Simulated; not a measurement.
**Y_Zn (+1) in a 54-atom cell of ZnS (F-43m)**

Aim: the structure, spin and electronic states of Y_Zn in ZnS (F-43m) with charge +1. The model is a cell of 54 host atoms with 1 Zn taken out and 1 Y put in.

Program: an electronic-structure code. Level of theory: plane-wave PAW DFT, r2SCAN; relaxation and single points of a defect supercell at fixed charge in a uniform background. Results are calculated unless marked as measured.

### 1. The structure

The cell holds 54 atoms: 26 Zn, 27 S and 1 Y. Cell: a = 11.435 Å, b = 11.435 Å, c = 11.435 Å, α = 60.0°, β = 60.0°, γ = 60.0°. It derives from ZnS (space group F-43m). Nearest the centre at fractional (0.667, 0.333, 0.667): Y47 at 0.00 Å, S22 at 2.33 Å, S40 at 2.33 Å, S24 at 2.33 Å, S28 at 2.33 Å, Zn43 at 3.81 Å, Zn35 at 3.81 Å, Zn11 at 3.81 Å. The cell carries charge +1.

Structure file:

```xyz
54
Lattice="0.0000 8.0855 8.0855 8.0855 0.0000 8.0855 8.0855 8.0855 0.0000" Properties=species:S:1:pos:R:3 pbc="T T T"
Zn    0.0000    0.0000    0.0000
S     4.0427    4.0427    4.0427
Zn    2.6952    2.6952    0.0000
S     6.7379    6.7379    4.0427
Zn    5.3903    5.3903    0.0000
S     9.4331    9.4331    4.0427
Zn    2.6952    0.0000    2.6952
S     6.7379    4.0427    6.7379
Zn    5.3903    2.6952    2.6952
S     9.4331    6.7379    6.7379
Zn    8.0855    5.3903    2.6952
S    12.1282    9.4331    6.7379
Zn    5.3903    0.0000    5.3903
S     9.4331    4.0427    9.4331
Zn    8.0855    2.6952    5.3903
S    12.1282    6.7379    9.4331
Zn   10.7806    5.3903    5.3903
S    14.8234    9.4331    9.4331
Zn    0.0000    2.6952    2.6952
S     4.0427    6.7379    6.7379
Zn    2.6952    5.3903    2.6952
S     6.7379    9.4331    6.7379
Zn    5.3903    8.0855    2.6952
S     9.4331   12.1282    6.7379
Zn    2.6952    2.6952    5.3903
S     6.7379    6.7379    9.4331
Zn    5.3903    5.3903    5.3903
S     9.4331    9.4331    9.4331
Zn    8.0855    8.0855    5.3903
S    12.1282   12.1282    9.4331
Zn    5.3903    2.6952    8.0855
S     9.4331    6.7379   12.1282
Zn    8.0855    5.3903    8.0855
S    12.1282    9.4331   12.1282
Zn   10.7806    8.0855    8.0855
S    14.8234   12.1282   12.1282
Zn    0.0000    5.3903    5.3903
S     4.0427    9.4331    9.4331
Zn    2.6952    8.0855    5.3903
S     6.7379   12.1282    9.4331
Zn    5.3903   10.7806    5.3903
S     9.4331   14.8234    9.4331
Zn    2.6952    5.3903    8.0855
S     6.7379    9.4331   12.1282
Zn    5.3903    8.0855    8.0855
S     9.4331   12.1282   12.1282
Y     8.0855   10.7806    8.0855
S    12.1282   14.8234   12.1282
Zn    5.3903    5.3903   10.7806
S     9.4331    9.4331   14.8234
Zn    8.0855    8.0855   10.7806
S    12.1282   12.1282   14.8234
Zn   10.7806   10.7806   10.7806
S    14.8234   14.8234   14.8234
```

Screening for the image-charge correction: ε∞ = 6.09, ε0 = 9.21, computed on the host (DFPT, PBEsol, on the r2SCAN cell), and a cell off the functional's own equilibrium shifts the ionic part.

The cell's shortest repeat is 11.4 Å.

### 2. Relaxing the atoms, r2SCAN

Each atom starts 0.05 Å or so off its site in a random direction: a symmetric start keeps its symmetry, and would miss off-centre moves and Jahn–Teller distortions. Forces are taken at one point at (¼, ¼, ¼). The cell holds 1 electron fewer than the neutral one, with a uniform background that keeps it neutral on the whole.

Contents of qp1.relax/input.yaml:

```yaml
crystal:
  lattice:
    - [0.0, 2.69516123, 2.69516123]
    - [2.69516123, 0.0, 2.69516123]
    - [2.69516123, 2.69516123, 0.0]
  atoms:
    - { symbol: Zn, position: [0.0, 0.0, 0.0] }
    - { symbol: S, position: [0.75, 0.75, 0.75] }
  supercell: [3, 3, 3]
  defects: [{ substitution: { at: 46, symbol: "Y" } }]
total_charge: 1
basis:
  ecutwfc: 500
  xc_grid: 2
hamiltonian:
  xc: r2scan
  pseudopotentials: { kind: paw, paw: { folder: soft_1 } }
kpoints:
  mp_grid: { grid: [1, 1, 1], shift: [0.25, 0.25, 0.25] }
scf:
  occupations: { method: fixed }
  max_iter: 60
output:
  forces: true
  charged_corrections: { epsilon: 6.09, static_epsilon: 9.21 }
relax:
  f_tol: 0.02
  max_steps: 80
  random_displacement: { amplitude: 0.05, seed: 7794 }
checkpoint:
  write: "../qp1.relax.run"
  compress: false
  write_wavefunctions: true
  write_every: 100000
```

Run with:

```sh
$ dft run input.yaml --threads 4 --pin off --max-ram 15073MiB --backend cpu --events-out ev --progress --plain --runs-dir out
```

Numbers of over 12 decimals in the logs are rounded to 6 here.

The program printed:

```text
[... repeated set-up lines and file paths are left out, and long positions are rounded to six places ...]
Engine: dft, x86_64-unknown-linux-gnu
Pseudopotentials: kind: paw
Pseudopotential: Zn, paw, valence charge 12, recommended cutoff 500 eV (meta_gga), soft_1/Zn.paw
Pseudopotential: S, paw, valence charge 6, recommended cutoff 500 eV (meta_gga), soft_1/S.paw
Pseudopotential: Y, paw, valence charge 11, recommended cutoff 500 eV (meta_gga), soft_1/Y.paw
Functional definition: r2SCAN
  parameter k0 = 0.174
  parameter k1 = 0.065
  parameter a1 = 4.9479
  exchange = r2scan_x(k0 = k0, k1 = k1, a1 = a1)
  correlation = r2scan_c
Crystal: 54 atoms, lattice volume = 1057.178 Å³
Basis set: ecut = 500 eV, 26813 PW (Γ), exchange–correlation on 180×180×180 points (8 copies of the dense FFT grid, shifted against one another)
Bands: 296, of which v1, the nominal top of the filled ones, is band 242 counted from 1 (241 counted from 0)
Symmetry: 1 space group operations
k-points: 1
Non-local potential: Zn, projectors of the file, l = 0: 2, l = 1: 2, l = 2: 3, l = 3: 1
Non-local potential: S, projectors of the file, l = 0: 2, l = 1: 2, l = 2: 1
Non-local potential: Y, projectors of the file, l = 0: 3, l = 1: 2, l = 2: 2, l = 3: 1
PAW form: soft (Blöchl's): semilocal exchange-correlation on the pseudo side does not see the compensation charge
PAW frozen core: Zn, regenerated for the run's functional (the file was generated under x = pbe(κ = 0.804, μ = 0.219515), c = pbe(β = 0.066725))
PAW frozen core: S, regenerated for the run's functional (the file was generated under x = pbe(κ = 0.804, μ = 0.219515), c = pbe(β = 0.066725))
PAW frozen core: Y, regenerated for the run's functional (the file was generated under x = pbe(κ = 0.804, μ = 0.219515), c = pbe(β = 0.066725))
PAW one-centre angular grid: Zn, 590 points (default); XC on 160 Gauss nodes
PAW one-centre angular grid: S, 302 points (default); XC on 160 Gauss nodes
PAW one-centre angular grid: Y, 590 points (default); XC on 160 Gauss nodes
Initial density: superposition of atomic densities (chi_scale 0.1, normalization cell, long waves kept (reshape's long-wave potential 0.08 eV rms))
Initial wavefunctions: pseudopotential atomic-orbital guess
Functional: x = r2scan, c = r2scan; τ floored in thin density (d = 2e-4 eV/Å³)
SCF iter   1: F=—  HF=-114846.659993 eV  |F-HF|=—  |Δ(HF+E_count)|=         —  Δρ=6.08e-2  dr2=2.74e1  dr2_τ=6.75e-1  ethr=3.10e-3  ⟨swp⟩=5.0  Hψ=1077  notcnv=0  defer=52
preconditioner: auto → Resta (q_TF=auto, 2.395 Å⁻¹)  ε∞=5.6  [insulator: Δε(μ)=2.104 eV  Ē_g=11.662 eV  n_scr=258 (ndim 8)  ℏωp=24.9 eV  f_vac=0.000  ε∞_Penn≈5.6]
SCF iter   2: F=—  HF=-114842.124912 eV  |F-HF|=—  |Δ(HF+E_count)|=    4.54e0  Δρ=1.99e-2  dr2=4.41e0  dr2_τ=1.06e-1  ethr=3.10e-3  ⟨swp⟩=3.0  Hψ=542  notcnv=0  defer=51
SCF iter   3: F=—  HF=-114842.071801 eV  |F-HF|=—  |Δ(HF+E_count)|=   5.31e-2  Δρ=1.41e-2  dr2=1.50e0  dr2_τ=1.80e-2  ethr=9.10e-4  ⟨swp⟩=3.0  Hψ=544  notcnv=0  defer=51
SCF iter   4: F=—  HF=-114841.931545 eV  |F-HF|=—  |Δ(HF+E_count)|=   1.40e-1  Δρ=4.48e-3  dr2=1.63e-1  dr2_τ=4.23e-3  ethr=3.11e-4  ⟨swp⟩=3.0  Hψ=466  notcnv=0  defer=51
SCF iter   5: F=—  HF=-114841.970890 eV  |F-HF|=—  |Δ(HF+E_count)|=   3.93e-2  Δρ=9.57e-4  dr2=1.32e-2  dr2_τ=2.32e-3  ethr=3.37e-5  ⟨swp⟩=3.0  Hψ=562  notcnv=0  defer=52
SCF iter   6: F=—  HF=-114841.972635 eV  |F-HF|=—  |Δ(HF+E_count)|=   1.75e-3  Δρ=6.09e-4  dr2=2.32e-3  dr2_τ=3.32e-5  ethr=2.72e-6  ⟨swp⟩=3.0  Hψ=494  notcnv=0  defer=52
SCF iter   7: F=—  HF=-114841.973171 eV  |F-HF|=—  |Δ(HF+E_count)|=   5.36e-4  Δρ=3.18e-4  dr2=7.54e-4  dr2_τ=9.45e-6  ethr=4.80e-7  ⟨swp⟩=2.0  Hψ=461  notcnv=0  defer=52
SCF iter   8: F=—  HF=-114841.973211 eV  |F-HF|=—  |Δ(HF+E_count)|=   4.01e-5  Δρ=5.91e-5  dr2=4.64e-5  dr2_τ=3.93e-6  ethr=1.56e-7  ⟨swp⟩=2.0  Hψ=457  notcnv=0  defer=52
SCF iter   9: F=-114841.973228 eV  HF=-114841.973226 eV  |F-HF|=1.68e-6  |Δ(HF+E_count)|=   1.56e-5  Δρ=3.41e-5  dr2=5.86e-6  dr2_τ=1.17e-7  ethr=2.07e-9  ⟨swp⟩=5.0  Hψ=1181  notcnv=0
SCF 1 converged in 9 iterations: F = -114841.973228 eV  dr2 = 5.86e-6
  greatest PAW one-centre occupation: 0.996 electrons in one spin orbital (limit 2), on the Y atom at site 46 (counted from 0), in its partial waves of l = 0
relax step   1: F+E_penalty+E_count = -114841.97322813 eV  Δ(F+E_penalty+E_count) = +0.000e0 eV  max|allowed force component| = 2.272e0 eV/Å  Δτ_max = 0.0000 Å  (9 SCF iters, dr2 threshold 1.00e-5 eV, accepted)
[... the SCF cycles and remarks between the steps are left out from here to the last step ...]
relax step   2: F+E_penalty+E_count = -114843.65327318 eV  Δ(F+E_penalty+E_count) = -1.680e0 eV  max|allowed force component| = 4.656e-1 eV/Å  Δτ_max = 0.1967 Å  (6 SCF iters, dr2 threshold 1.00e-4 eV, accepted)
relax step   3: F+E_penalty+E_count = -114843.87860390 eV  Δ(F+E_penalty+E_count) = -2.253e-1 eV  max|allowed force component| = 2.992e-1 eV/Å  Δτ_max = 0.2000 Å  (7 SCF iters, dr2 threshold 1.36e-5 eV, accepted)
relax step   4: F+E_penalty+E_count = -114843.90477373 eV  Δ(F+E_penalty+E_count) = -2.617e-2 eV  max|allowed force component| = 1.135e-1 eV/Å  Δτ_max = 0.1479 Å  (7 SCF iters, dr2 threshold 5.59e-6 eV, accepted)
relax step   5: F+E_penalty+E_count = -114843.90071343 eV  Δ(F+E_penalty+E_count) = +4.060e-3 eV  max|allowed force component| = 8.813e-2 eV/Å  Δτ_max = 0.1227 Å  (7 SCF iters, dr2 threshold 1.86e-6 eV, rejected (line search))
relax step   6: F+E_penalty+E_count = -114843.90800046 eV  Δ(F+E_penalty+E_count) = -3.227e-3 eV  max|allowed force component| = 3.772e-2 eV/Å  Δτ_max = 0.0536 Å  (8 SCF iters, accepted)
SCF iter   1: F=—  HF=-114843.898115 eV  |F-HF|=—  |Δ(HF+E_count)|=         —  Δρ=5.82e-4  dr2=2.29e-3  dr2_τ=2.17e-2  ethr=4.19e-6  ⟨swp⟩=6.0  Hψ=734  notcnv=0  defer=51
SCF iter   2: F=—  HF=-114843.908742 eV  |F-HF|=—  |Δ(HF+E_count)|=   1.06e-2  Δρ=3.26e-4  dr2=5.34e-4  dr2_τ=2.88e-5  ethr=4.73e-7  ⟨swp⟩=2.0  Hψ=568  notcnv=0  defer=51
SCF iter   3: F=—  HF=-114843.908801 eV  |F-HF|=—  |Δ(HF+E_count)|=   5.98e-5  Δρ=8.72e-5  dr2=5.89e-5  dr2_τ=3.57e-6  ethr=1.10e-7  ⟨swp⟩=2.0  Hψ=489  notcnv=0  defer=50
SCF iter   4: F=—  HF=-114843.909504 eV  |F-HF|=—  |Δ(HF+E_count)|=   7.03e-4  Δρ=5.49e-5  dr2=2.18e-5  dr2_τ=3.35e-7  ethr=1.22e-8  ⟨swp⟩=2.0  Hψ=492  notcnv=0  defer=46
SCF iter   5: F=—  HF=-114843.909497 eV  |F-HF|=—  |Δ(HF+E_count)|=   6.66e-6  Δρ=1.30e-5  dr2=3.92e-6  dr2_τ=9.28e-8  ethr=4.50e-9  ⟨swp⟩=2.0  Hψ=461  notcnv=0  defer=46
SCF iter   6: F=—  HF=-114843.909498 eV  |F-HF|=—  |Δ(HF+E_count)|=   3.37e-7  Δρ=4.06e-6  dr2=2.86e-7  dr2_τ=6.03e-9  ethr=8.09e-10  ⟨swp⟩=2.0  Hψ=492  notcnv=0  defer=46
SCF iter   7: F=-114843.909498 eV  HF=-114843.909498 eV  |F-HF|=2.42e-8  |Δ(HF+E_count)|=   6.69e-8  Δρ=1.76e-6  dr2=2.95e-8  dr2_τ=1.07e-9  ethr=2.07e-11  ⟨swp⟩=5.0  Hψ=1077  notcnv=0
SCF 7 converged in 7 iterations: F = -114843.909498 eV  dr2 = 2.95e-8
relax step   7: F+E_penalty+E_count = -114843.90949774 eV  Δ(F+E_penalty+E_count) = -1.497e-3 eV  max|allowed force component| = 5.436e-3 eV/Å  Δτ_max = 0.0181 Å  (7 SCF iters, accepted)
NSCF: frozen V_eff on 1 k-points
the band table was solved once a step of the walk had ended and its energy, with any forces and stress, was formed, with the checks that follow a solve (1302 applications of the Hamiltonian). They found nothing against the state; [...]
iter 1 solved again at ethr=6.06e-12 eV; its pass at ethr=3.10e-3 eV (dr2=2.93e-8 eV) is discarded
SCF iter   1: F=—  HF=-114843.909498 eV  |F-HF|=—  |Δ(HF+E_count)|=         —  Δρ=1.76e-6  dr2=2.95e-8  dr2_τ=1.07e-9  ethr=6.06e-12  ⟨swp⟩=1.0  Hψ=824  notcnv=0
SCF iter   2: F=-114843.909498 eV  HF=-114843.909498 eV  |F-HF|=2.94e-9  |Δ(HF+E_count)|=   4.31e-9  Δρ=8.55e-7  dr2=1.02e-8  dr2_τ=1.36e-10  ethr=6.06e-12  ⟨swp⟩=4.0  Hψ=926  notcnv=0
SCF 8 converged in 2 iterations: F = -114843.909498 eV  dr2 = 1.02e-8
NSCF: frozen V_eff on 1 k-points
the band table was solved once a step of the walk had ended and its energy, with any forces and stress, was formed, with the checks that follow a solve (911 applications of the Hamiltonian). They found nothing against the state; [...]
SCF converged after 2 iterations
Free energy (F): -114843.909498 eV
Harris-Foulkes:  -114843.909498 eV  (|F-HF|=2.94e-9)
Internal energy: -114843.909498 eV  (E = F + TS)
E sigma→0 (E₀):  -114843.909498 eV
Fermi energy:    5.726657 eV
--- Per-component energies (eV) ---
  E_band       = -105.077120
  E_kinetic    = 6979.573536
  E_local      = -59855.790223  (includes V_loc(G=0)·N_el)
  E_nonlocal   = 22436.370526
  E_hartree    = 22879.810245
  E_xc         = -4259.933768
  E_vxc        = -3970.135613  (∫ρ·V_xc dr)
  E_paw        = -69314.699113  (= ΣΔE_a)
  E_vpaw       = -11648.304249  (= ΣTr[D̂ρ^β])
  E_aug_tail   = 0.001838  (compensation charges beyond the density's cutoff)
  E_vtau       = 193.591704  (kinetic-family band-sum trace: ∫τ·v_τ [+ j·A + Jᵃ·Aᵃ] dr)
  E_ewald      = -33701.376847
  E_core_change = -7.865692  (= ΣΔE_core)
  E_smearing   = -0.000000  (= −TS)
  E_closure    = -0.000000  (closes the sum)
  E_deformation_potential = 12.196248  (in the stress; not in F)
  Σ components = -114843.909498   (vs F -114843.909498, Δ=0.00e0)
--- Forces (eV/Å), atoms counted from 1 ---
  atom   1  Zn     0.00016532     0.00063376    -0.00050810
  atom   2  S      0.00197755    -0.00226404    -0.00252921
  [... 8 atoms left out ...]
  atom  11  Zn     0.00004990    -0.00201542    -0.00259113
  [... 10 atoms left out ...]
  atom  22  S     -0.00172721    -0.00379831    -0.00377178
  [... 1 atom left out ...]
  atom  24  S      0.00143731    -0.00128564     0.00320080
  atom  25  Zn    -0.00015213     0.00004517    -0.00084916
  [... 2 atoms left out ...]
  atom  28  S      0.00159659     0.00220700    -0.00102934
  [... 6 atoms left out ...]
  atom  35  Zn     0.00010620    -0.00046547    -0.00046026
  [... 4 atoms left out ...]
  atom  40  S      0.00373339     0.00196473     0.00202033
  [... 2 atoms left out ...]
  atom  43  Zn    -0.00081917     0.00063088     0.00142112
  [... 3 atoms left out ...]
  atom  47  Y     -0.00090903     0.00290533     0.00142459
  [... 5 atoms left out ...]
  atom  53  Zn    -0.00013811     0.00205422     0.00083879
  [... 1 atom left out ...]
  max |Σ_I F_I| component: 9.96e-4 eV/Å
--- Charged-cell corrections in eV (Makov–Payne, q = +1.000 e, ε = 9.210) ---
  F (periodic)     = -114843.909498  (uncorrected; the corrections below are reported, never added to it)
  E_corr1          = +0.221642  (monopole, q²α_M/2εL)
  F Makov-Payne    = -114843.687856  (F + E_corr1; no measured alignment; for a localised charge, not one spread in a band: unchecked)
  no potential alignment in this run, which stands beside a crystal: run the host's input off dft write-host-input, and read the two finished runs by dft place-levels (neither reads a slab, a wire or a sheet, whose cell leaves a vacuum)
--- Band table (eV) ---
  k-point 0: bands = ["-37.4444", "-16.9184", "-16.8981", "-16.8980", [... 288 left out ...] "12.9273", "12.9274", "12.9614", "13.0265"]
--- Relaxed structure (7 steps of the walk, 6 accepted, 0 SCFs on fresh bases) ---
  F+E_penalty+E_count = -114843.90949774 eV   max|allowed force component| = 5.436e-3 eV/Å
  atoms:
    - { symbol: Zn, position: [0.000306, -0.001469, 7.820065920788517e-5] }
    - { symbol: S, position: [0.251135, 0.249283, 0.250841] }
    [... 8 atoms left out ...]
    - { symbol: Zn, position: [0.007112, 0.333991, 0.667403] }
    [... 10 atoms left out ...]
    - { symbol: S, position: [0.578658, 0.244928, 0.578386] }
    [... 1 atom left out ...]
    - { symbol: S, position: [0.573701, 0.240045, 0.944335] }
    - { symbol: Zn, position: [0.323687, 0.334484, 0.004995] }
    [... 2 atoms left out ...]
    - { symbol: S, position: [0.573725, 0.610843, 0.573493] }
    [... 6 atoms left out ...]
    - { symbol: Zn, position: [0.323712, 0.671546, 0.667895] }
    [... 4 atoms left out ...]
    - { symbol: S, position: [0.944543, 0.240051, 0.573483] }
    [... 2 atoms left out ...]
    - { symbol: Zn, position: [0.667615, 0.333996, 0.006824] }
    [... 3 atoms left out ...]
    - { symbol: Y, position: [0.670683, 0.337002, 0.670481] }
    [... 5 atoms left out ...]
    - { symbol: Zn, position: [0.667624, 0.673356, 0.667421] }
    [... 1 atom left out ...]
```

It took 4.1 min on 4 threads of Intel Xeon Platinum 8259CL at 2.50GHz (Skylake/Cascade Lake), shared host; peak memory 3 GiB.

Step by step:

| step | energy less that of the first step (eV) | largest force component (eV/Å) |
| --- | --- | --- |
| 1 | 0.0000 | 2.2725 |
| 2 | -1.6800 | 0.4656 |
| 3 | -1.9054 | 0.2992 |
| 4 | -1.9315 | 0.1135 |
| 5 | -1.9275 | 0.0881 |
| 6 | -1.9348 | 0.0377 |
| 7 | -1.9363 | 0.0054 |

Relaxation step 5 was tried and not accepted.

The atoms that moved most (Å, from the sites as typed, ahead of the random displacement, the mean shift of all atoms taken out):

| atom | dx | dy | dz | length |
| --- | --- | --- | --- | --- |
| S24 | 0.145 | 0.145 | -0.158 | 0.259 |
| S40 | -0.158 | 0.145 | 0.145 | 0.259 |
| S28 | 0.145 | -0.158 | 0.145 | 0.259 |
| S22 | -0.079 | -0.079 | -0.079 | 0.136 |
| Y47 | 0.062 | 0.063 | 0.062 | 0.108 |
| Zn5 | -0.069 | 0.052 | -0.038 | 0.094 |
| Zn9 | -0.069 | -0.038 | 0.052 | 0.094 |
| Zn25 | 0.052 | -0.038 | -0.069 | 0.094 |

The largest force component ends at 0.0054 eV/Å, within the tolerance of 0.02 eV/Å. The energy fell by 1.94 eV, counted from the randomly displaced start.

Neighbours of Y47 at the end:

| atom | distance (Å) |
| --- | --- |
| S28 | 2.559 |
| S24 | 2.559 |
| S40 | 2.559 |
| S22 | 2.579 |
| Zn53 | 3.811 |
| Zn43 | 3.812 |
| Zn11 | 3.812 |
| Zn25 | 3.899 |
| Zn37 | 3.899 |
| Zn35 | 3.899 |
| Zn5 | 3.899 |
| Zn51 | 3.899 |
| Zn9 | 3.899 |
| Zn29 | 3.952 |
| Zn45 | 3.952 |
| Zn41 | 3.952 |

(Part 1 of 2 ends here.)

[Logs are printed without paths, hosts, clocks, repeated set-up lines and the standing remarks that a program may print on its own settings, such as how far it seeks lower states.]

[Hosts, paths, dates, database ids (printed as entryN), source tags and the programs' standing remarks are cut or masked in the printed files.]

[A defect's name tells the site on which it was built; relaxed atoms can leave that site.]

[For some hosts the program warned that the k-mesh of the response run may be too coarse for force constants and the static dielectric constant; such warnings are not shown here.]
